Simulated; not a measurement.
Computed results, one entry a study.

**Relaxing a frame of liquid (Cs,Rb)F from 1000 K (78 atoms)**

The cell holds 78 atoms: 20 Cs, 19 Rb and 39 F. Cell: a = 13.238 Å, b = 13.238 Å, c = 13.238 Å, α = 90.0°, β = 90.0°, γ = 90.0°. 78 atoms (20 Cs, 19 Rb, 39 F) placed at random at 3.13 g/cm^3, melted at 1600 K for 10 ps at fixed volume with the Lennard-Jones and Coulomb ion parameters for SPC/E (Joung and Cheatham, J. Phys. Chem. B 112, 9020 (2008)), full charges. Snapshot at the end of a hold of 15 ps at 1000 K and zero pressure.; then relaxed.

| Item | Value |
| --- | --- |
| method | Kohn-Sham DFT, PBE, PAW (set soft_2), plane waves |
| program | unnamed code |
| settings of one run | cutoff 420 eV, 1×1×1 k-mesh, fixed occupations |
| cost | 3 runs, 14 min in all on 4 threads of Arm Neoverse N1, shared host (the runs of this entry) |
| notes | One k-point samples the zone, so gaps and level spacings can miss the band edges. The program’s warnings: xc potential rough in thin density. The highest filled and lowest empty levels differ by 4.57 eV (at Γ alone); a semilocal functional tends to put such gaps too low. In a disordered cell it changes from sample to sample and from frame to frame. Only the Γ point is sampled, in a cell whose shortest periodic width is 13 Å. The levels lack spin–orbit coupling, which is large for the heavy elements here. |
| energy change in the relaxation | -104.2 meV/atom |
| r.m.s. displacement | 0.862 Å |
| largest displacement | 1.516 Å |
| free energy per atom | -2655.2919 eV/atom |
| pressure | -0.3922 GPa |
| r.m.s. force component | 0.01313 eV/Å |
| spacing of highest filled and lowest empty level | 4.57 eV |
| wall time of the 3 DFT runs | 14 min |

Relaxation lowers the energy by 104 meV/atom and moves atoms by 0.86 Å r.m.s.; the r.m.s. force component goes from 0.34 to 0.013 eV/Å, the pressure goes from 0.62 to -0.39 GPa, and the gap from 3.75 to 4.57 eV. By the final cutoffs 26 of 199 bonded pairs parted and 29 joined. From the first step to the last the energy fell by 8.127 eV, and the largest move was 1.52 Å (F76, with 2 other atoms within 2 % of it).

[Hosts, paths, dates, database ids (printed as entryN), source tags and the programs' standing remarks are cut or masked in the printed files.]
